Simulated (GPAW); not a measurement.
# Bands by layer and vacuum level of monolayer ZrS3, part 3 of 4

Aim: the bands that angle-resolved photoemission would see on monolayer ZrS3, and the vacuum level.

GPAW 26.7.0; DFT, PBEsol, PAW datasets of GPAW, plane waves, scalar-relativistic.

So far, gap on the k-mesh (eV): step 2 (the crystal that the slab is cut from) 1.05.

## 4. Bands by layer

The main run: bands along the zone's path, the DOS and the planar potential.

Input file run.py:

```python
import json
import numpy as np
from ase import Atoms
from ase.parallel import paropen
from gpaw import GPAW, PW, FermiDirac, Mixer, MixerDif, setup_paths

setup_paths.insert(0, '.')
atoms = Atoms(['S', 'S', 'Zr', 'S', 'S', 'Zr', 'S', 'S'],
              cell=[[5.067793, 0.0, 0.0], [0.0, 3.588036, 0.0], [0.0, 0.0, 20.912011]],
              scaled_positions=[[0.930133, 0.25, 0.640147], [0.340646, 0.25, 0.640109], [0.135315, 0.75, 0.56586], [0.635298, 0.75, 0.523446], [0.135251, 0.25, 0.476554], [0.635232, 0.25, 0.43414], [0.429903, 0.75, 0.359891], [0.840415, 0.75, 0.359853]],
              pbc=(True, True, True))
params = dict(mode=PW(420),
              xc='PBEsol',
              kpts={'size': (6, 8, 1), 'gamma': True},
              occupations=FermiDirac(0.02),
              nbands=-11,
              maxiter=200,
              txt='gs.txt',
              mixer=Mixer(0.05, 8, 80))
atoms.calc = calc = GPAW(**params)
atoms.get_potential_energy()
ef = calc.get_fermi_level()
nk, ns = len(calc.get_ibz_k_points()), calc.get_number_of_spins()
out = dict(free=atoms.get_potential_energy(force_consistent=True), ef=ef, nel=calc.get_number_of_electrons(), cell=atoms.cell[:], frac=atoms.get_scaled_positions(wrap=False),
           eig=[[calc.get_eigenvalues(k, s) for k in range(nk)] for s in range(ns)], forces=atoms.get_forces(apply_constraint=False))
out['v'] = calc.get_electrostatic_potential().mean(axis=(0, 1))
out['site_potential'] = calc.get_atomic_electrostatic_potentials()
dos = calc.dos(shift_fermi_level=False)
e = ef + np.arange(-30, 12, 0.05)
out['e'], out['dos'] = e - ef, dos.raw_dos(e, width=0.12)
kpts = [[0.5, 0.0, 0.0], [0.45, 0.0, 0.0], [0.4, 0.0, 0.0], [0.35, 0.0, 0.0], ..., [0.5, 0.035714, 0.0]]  # list cut here
bands = calc.fixed_density(kpts=kpts, symmetry='off', txt='bands.txt', convergence={'bands': -2})
out['band_e'] = [[bands.get_eigenvalues(k, s) for k in range(len(kpts))] for s in range(ns)]
bands.write('bands.gpw', mode='all')
with paropen('out.json', 'w') as f:
    json.dump(out, f, default=lambda a: a.tolist())
```

Command:

```
$ gpaw-setup -f PBEsol S > setup.log
$ gpaw-setup -f PBEsol Zr > setup.log
$ OMP_NUM_THREADS=1 mpirun -n 4 gpaw python run.py > run.log
```

Numbers of over 12 decimals in the logs are rounded to 6 here.

What it wrote:

```text
__  _  _
 | _ |_)|_||  |
 |__||  | ||/\| - 26.7.0

units:  Angstrom and eV
cores:  4
OpenMP: True

Versions:

Paths:

Git-hashes:

OMP_NUM_THREADS: 1

Environment variables:
  GPAW_CPUPY:          False
  GPAW_DEBUG:          False
  GPAW_MPI_BACKEND:    cgpaw
  GPAW_MPI_OPTIONS:    None
  GPAW_NO_C_EXTENSION: False
  GPAW_NO_GPU_MPI:     False
  GPAW_TRACE:          False
  GPAW_USE_GPUS:       False

Input parameters:
  mode=PW(ecut=420.0),
  kpts=MonkhorstPack(size=(6, 8, 1), gamma=True),
  maxiter=200,
  mixer=Pulay(name='pulay', nmaxold=8, beta=0.05, weight=80, sigma=0.015, g_ss=None),
  nbands=-11,
  occupations=Occupations(name='fermi-dirac', width=0.02, fixmagmom=False),
  xc=XC(name='PBEsol')

Diagonalizing LCAO Hamiltonian
Converting LCAO to pw mode
   .-----------.
  /|           |
 * |           |
 | |           |
 | |           |
 | |           |
 | |           |
 | |           |
 | |           |
 | |           |
 | |           |
 | |  S      S |
 | |Zr         |
 | |      S    |
 | |           |
 | S           |
 | |     Zr    |
 | |    S    S |
 | |           |
 | |           |
 | |           |
 | |           |
 | |           |
 | |           |
 | |           |
 | |           |
 | .-----------.
 |/           /
 *-----------*

Atoms  # Å, Bohr magnetons
|   | symbol |        x |        y |         z |    initial magnetic moments |
|---|--------|----------|----------|-----------|-----------------------------|
| 0 |      S | 4.713722 | 0.897009 | 13.386761 | ( 0.0000,  0.0000,  0.0000) |
| 1 |      S | 1.726323 | 0.897009 | 13.385966 | ( 0.0000,  0.0000,  0.0000) |
| 2 |     Zr | 0.685748 | 2.691027 | 11.833271 | ( 0.0000,  0.0000,  0.0000) |
| 3 |      S | 3.219559 | 2.691027 | 10.946309 | ( 0.0000,  0.0000,  0.0000) |
| 4 |      S | 0.685424 | 0.897009 |  9.965702 | ( 0.0000,  0.0000,  0.0000) |
| 5 |     Zr | 3.219224 | 0.897009 |  9.078740 | ( 0.0000,  0.0000,  0.0000) |
| 6 |      S | 2.178659 | 2.691027 |  7.526045 | ( 0.0000,  0.0000,  0.0000) |
| 7 |      S | 4.259049 | 2.691027 |  7.525250 | ( 0.0000,  0.0000,  0.0000) |

Unit cell  # Å
| periodic |        x |        y |         z |   lengths |    angles |
|----------|----------|----------|-----------|-----------|-----------|
|      yes | 5.067793 | 0.000000 |  0.000000 |  5.067793 | 90.000000 |
|      yes | 0.000000 | 3.588036 |  0.000000 |  3.588036 | 90.000000 |
|      yes | 0.000000 | 0.000000 | 20.912011 | 20.912011 | 90.000000 |

Number of symmetries: 1
Symmetry operations  # r_c * U_cc + t_c -> r_c
|   | kind |            matrix            |
|---|------|------------------------------|
| 0 |  E   |  1, 0, 0,  0, 1, 0,  0, 0, 1 |

BZ-sampling:
  Number of BZ points: 48
  Number of IBZ points: 26

  Monkhorst-Pack size: [6, 8, 1]
  Monkhorst-Pack shift: [0.083333, 0.0625, 0.0]

K-points  # in reciprocal-cell coordinates
|     |                                coordinates |     weight |
|-----|--------------------------------------------|------------|
|   0 | (  0.00000000,   0.00000000,   0.00000000) | 0.02083333 |
|   1 | (  0.00000000,   0.12500000,   0.00000000) | 0.04166667 |
|   2 | (  0.00000000,   0.25000000,   0.00000000) | 0.04166667 |
|   3 | (  0.00000000,   0.37500000,   0.00000000) | 0.04166667 |
|   4 | (  0.00000000,   0.50000000,   0.00000000) | 0.02083333 |
|   5 | (  0.16666667,  -0.37500000,   0.00000000) | 0.04166667 |
|   6 | (  0.16666667,  -0.25000000,   0.00000000) | 0.04166667 |
|   7 | (  0.16666667,  -0.12500000,   0.00000000) | 0.04166667 |
|   8 | (  0.16666667,   0.00000000,   0.00000000) | 0.04166667 |
|   9 | (  0.16666667,   0.12500000,   0.00000000) | 0.04166667 |
| ... |                                            |            |
|  25 | (  0.50000000,   0.50000000,   0.00000000) | 0.02083333 |

Plane wave coefficients: 7488
Cutoff: 420.0 eV

Spin-components: 1 (collinear spins)
Bands:           41
Projectors:      42
Spin-degeneracy: 2
Datatype:        complex128

  Storage: CPU
  Wave functions: 125_788_000 bytes (31_447_000 per core)
  Projectors: 85_904_000 bytes (21_476_000 per core)

Parallelization:
  kpt:    4
  domain: 1
  band:   1

Density:
  Valence electrons: 60.0
  Components: 1
  Grid points: [ 24  18 100]
  Charge: 0.0  # |e|

Potential:
  Grid points: [ 24  18 100]

species:
  S:
    name:    Sulfur
    Z:       16.0
    valence: 6
    core:    10
    charge:  0.0  # [|e|]
    compensation charges:
      type: gauss
      rc: 0.24  # [Å]
      lmax: 2
    cutoffs:
      filter: 1.77  # [Å]
      core: 1.66  # [Å]
    projectors
    | kind |    occ | energy [eV] | rcut [Å] |
    |------|--------|-------------|----------|
    |   3s |  2.000 |     -17.192 |    0.974 |
    |   3p |  4.000 |      -6.978 |    0.979 |
    |    s |        |      10.020 |    0.974 |
    |    p |        |      20.234 |    0.979 |
    |    d |        |       0.000 |    0.900 |

    Using partial waves for S as LCAO basis

  Zr:
    name:    Zirconium
    Z:       40.0
    valence: 12
    core:    28
    charge:  0.0  # [|e|]
    compensation charges:
      type: gauss
      rc: 0.40  # [Å]
      lmax: 2
    cutoffs:
      filter: 2.39  # [Å]
      core: 1.59  # [Å]
    projectors
    | kind |    occ | energy [eV] | rcut [Å] |
    |------|--------|-------------|----------|
    |   4s |  2.000 |     -54.429 |    1.323 |
    |   5s |  2.000 |      -4.463 |    1.323 |
    |   4p |  6.000 |     -32.434 |    1.334 |
    |   5p |  0.000 |      -1.454 |    1.334 |
    |   4d |  2.000 |      -3.613 |    1.244 |
    |    d |        |      23.598 |    1.244 |

    Using partial waves for Zr as LCAO basis

Reference energy: -260716.897740  # eV

eigensolver:
  PPCG
  Converge bands: occupied
  niter=2

density mixing:
  Pulay-Mixer
  Linear mixing parameters: 0.05
  Old densities: 8
  Fourier metric: weight=80, sigma=0.015

occupation numbers:
  Fermi-Dirac:
    width: 0.0200  # eV

poisson solver:
  ecut: 3360.0  # eV

xc functional:
  name: PBEsol with 2 nearest neighbor stencil

Initialization done in: 3.817 s

convergence criteria:
- Maximum [total energy] change in last 3 cyles: 0.0005 eV / valence electron
- Maximum integral of absolute [dens]ity change: 0.0001 electrons / valence electron
- Maximum integral of absolute [eigenst]ate change: 4e-08 eV^2 / valence electron
maximum number of iterations: 200

SCF iterations
|iter     |     time |      energy | eigst |  dens |
|---------|----------|-------------|-------|-------|
|iter:   1|       0s |  -53.262296 | +0.37 |       |
|iter:   2|       3s |  -53.193371 | -1.16 | -1.09 |
|iter:   3|       7s |  -52.514317 | -1.61 | -1.14 |
|iter:   4|      10s |  -52.356181 | -1.77 | -1.30 |
|iter:   5|      13s |  -52.271156 | -2.08 | -1.43 |
|iter:   6|      15s |  -52.298673 | -1.90 | -1.60 |
|iter:   7|      18s |  -52.240625 | -2.23 | -1.83 |
|iter:   8|      21s |  -52.239635 | -3.66 | -2.18 |
|iter:   9|      24s |  -52.232187c| -2.72 | -2.23 |
|iter:  10|      27s |  -52.232180c| -4.49 | -2.64 |
|iter:  11|      31s |  -52.231601c| -4.40 | -2.70 |
|iter:  12|      34s |  -52.231559c| -4.94 | -3.13 |
|iter:  13|      38s |  -52.231557c| -6.34 | -3.57 |
|iter:  14|      41s |  -52.231559c| -6.09 | -3.62 |
|iter:  15|      44s |  -52.231558c| -7.45c| -4.12c|

Converged in 15 steps
SCF loop duration: 47.383 s (3.159 s/step)
Energy contributions relative to reference atoms: (reference = -260716.897740)

Energy contributions:
  Kinetic:          46.231939
  Coulomb:         -49.898047
  Zero:              0.631430
  External:          0.000000
  Xc:              -49.196880
  Entropy:          -0.000000
  Spinorbit:         0.000000
  ----------------------------
  Free energy:     -52.231558
  Extrapolated:    -52.231558

dipole moment: (1.513355, 0.000006, 0.000049)  # |e|*Ang

Fermi level: -0.320
Eigenvalues  # (at kpt = [0.000, 0.000, 0.000])
| band index |      eig [eV] | occ [0-2] |
|------------|---------------|-----------|
|          0 |       -49.286 |     2.000 |
|        ... |               |           |
|         22 |        -2.814 |     2.000 |
|         23 |        -2.078 |     2.000 |
|         24 |        -1.463 |     2.000 |
|         25 |        -1.358 |     2.000 |
|         26 |        -1.267 |     2.000 |
|         27 |        -1.229 |     2.000 |
|         28 |        -0.972 |     2.000 |
|         29 |        -0.937 |     2.000 |
|         30 |         0.105 |     0.000 |
|         31 |         0.670 |     0.000 |
|         32 |         2.625 |     0.000 |
|         33 |         2.633 |     0.000 |
|         34 |         2.957 |     0.000 |
|         35 |         3.262 |     0.000 |
|         36 |         3.322 |     0.000 |
|         37 |         3.353 |     0.000 |
|        ... |               |           |
|         40 |         4.854 |     0.000 |

Gap: 0.953 eV
Transition (v -> c):
  (s=0, k=8, n=29, [0.17, 0.00, 0.00]) -> (s=0, k=0, n=30, [0.00, 0.00, 0.00])
Direct/indirect transitions are different
Direct gap: 1.042 eV
Transition at: (s=0, k=0, n=29, [0.00, 0.00, 0.00])

Forces  # eV/Ang
|        x |        y |        z |
|----------|----------|----------|
| -0.04179 | -0.00000 | -0.00272 |  # S    0
|  0.04171 | -0.00000 | -0.00195 |  # S    1
| -0.00091 |  0.00000 | -0.01951 |  # Zr   2
|  0.00036 | -0.00000 |  0.00312 |  # S    3
| -0.00034 |  0.00000 | -0.00413 |  # S    4
|  0.00100 |  0.00000 |  0.01918 |  # Zr   5
| -0.04170 |  0.00000 |  0.00218 |  # S    6
|  0.04186 |  0.00000 |  0.00298 |  # S    7

Force computation time: 0.326  # s

timing:  # [seconds]
  Total:  325.536  # ━━━━━━━━━━━━━━━━━━━━━━━━━━━━━━━━━━━━━━━━━━━━━━━━━━━━━━━━
  Init:     3.373  # ╸
  SCF:     47.383  # ━━━━━━━━
  Forces:   0.326  #

Max RSS: 430.336  # MiB
```

Run time: 5.5 min. Hardware: 4 MPI ranks of Intel Xeon 6975P-C (Granite Rapids), shared host; 22 min of CPU time.

Numbers from this step:

```
free energy                                                         : -52.2316 eV
Fermi energy                                                        : -0.3198 eV
gap on the k-mesh                                                   : 0.9534 eV
ionisation potential, upper face                                    : 5.902 eV
upper vacuum level less the lowest empty level (Kohn–Sham affinity) : 4.949 eV
ionisation potential, lower face                                    : 5.902 eV
```

A(k,E), total over k along the path and E. Zero: valence-band maximum.

Values in eV⁻¹, 12 rows by 16 columns, each cell a mean:
```
2.1 2.6 4.8 5.3 5.4 5.6 3.8 3.6 3.6 3.1 3.4 3.4 2.4 2.1 2.0 2.0
2.0 2.5 1.8 1.1 1.0 1.1 2.3 2.4 2.3 3.3 2.5 2.3 3.5 3.2 2.1 2.0
2.0 1.7 0.7 0.7 1.3 1.4 0.3 0.1 0.1 0.2 1.7 1.5 1.4 1.5 2.3 1.9
2.2 1.5 1.5 1.4 0.8 0.1 0.1 0.1 0.1 0.1 0.2 0.6 0.8 1.2 1.7 2.2
2.0 2.1 2.7 3.2 1.8 0.4 0.2 0.2 0.1 0.1 0.1 0.1 0.2 0.2 0.5 1.7
2.3 3.2 4.0 3.6 5.0 5.2 2.9 2.1 2.2 2.8 2.3 2.1 2.9 3.8 3.7 2.5
4.2 3.2 1.7 1.5 0.9 1.5 3.9 4.0 3.7 3.1 3.7 3.9 3.1 2.7 3.7 4.2
2.7 1.8 1.3 1.2 1.7 2.1 2.1 3.4 3.8 3.7 4.2 4.5 4.5 3.6 2.6 2.6
3.2 3.3 3.0 2.6 2.9 3.6 3.3 2.5 2.2 3.0 3.8 3.4 3.5 4.5 4.1 3.2
1.9 2.3 1.9 1.9 1.8 1.5 2.0 2.4 3.1 3.3 2.0 1.9 2.0 1.5 1.6 1.9
0.1 0.2 1.5 2.0 1.9 1.9 1.7 1.6 0.9 0.2 0.2 0.2 0.1 0.1 0.1 0.1
0.0 0.0 0.1 0.1 0.1 0.1 0.1 0.1 0.1 0.0 0.0 0.0 0.0 0.0 0.0 0.0
```
Columns: k along the path (Å⁻¹) from 0 to 2.99; rows upwards: E (eV) from -7.17 to 4.38.

A(k,E), top over k along the path and E. Zero: valence-band maximum.

Ten even steps from '0' (0.01 eV⁻¹) to '9' (2.95 eV⁻¹), each cell a mean:
```
111256544542233321232222210001
223443445555433345323321023332
222321000001233333422234422222
112200000012100000310000121001
022000001110000000041000002210
653211111100000000003445444566
100111110000000000000000000011
000000000000000000000000000000
333223221000000000000000000013
455567887643322210000000124664
011221113554222233333344553110
233200000024555432122332223222
531111110000111223322121134445
120000001111112112225555532321
445433332211123345699997654344
443322234432332223454434566544
224211111356421112310001233322
211321112111245576321122100012
000243221123445520011100000000
000002333321100000000000000000
000000000000000000000000000000
000000000000000000000000000000
```
Columns: k along the path (Å⁻¹) from 0 to 2.99; rows upwards: E (eV) from -7.17 to 4.38.

A(k,E), middle over k along the path and E. Zero: valence-band maximum.

Ten even steps from '_' (0.01 eV⁻¹) to '@' (2.85 eV⁻¹), each cell a mean:
```
......--**%%@@####%%**--::------::..--++++++++++==::____....
----======****##%%%%%%%%************++++++**++::..--======--
--::::----::........__..==++++++++++++******##@@%%++++++==--
::::::::__________..::==..________..::__________::==::__....
__....__________::::::______________________________--==..__
++====--::::::::::..________________________________..::==++
____..::::::::::____________________________________________
____________________________________________________________
--------==##%%**::______________________________________..::
--------++++--**%%**--::::::......__..__________..::==++==--
....::**++------++@@%%++::..::::==##**========**%%##==......
**##@@++::::::..__..==%%@@@@@@@@%%++++########**====++******
%%**====++++++**==..__..----......::==++####**==----====**%%
::--..........::==####++--==****==::....____..::--::..====::
::--==::........____..--==######%%##++==========----==----::
--::::==::..........::++**++====++==--==========++**++==----
::::::..==++++++++++**--::..........--..______..==++++--::::
::::::......::::::..________....::----------====::______..::
____..::::....______________....______..::::..______________
____________________________________________________________
____________________________________________________________
____________________________________________________________
```
Columns: k along the path (Å⁻¹) from 0 to 2.99; rows upwards: E (eV) from -7.17 to 4.38.

(Continued in part 4 of 4.)

[Logs are printed without paths, hosts, clocks, repeated set-up lines and the standing remarks that a program may print on its own settings, such as how far it seeks lower states.]

[Hosts, paths, dates, database ids (printed as entryN), source tags and the programs' standing remarks are cut or masked in the printed files.]

[Maps of the electrostatic potential energy from the unnamed code leave out the sawtooth potential of an applied field or a dipole correction, so their vacuum need not be flat; work functions include it.]
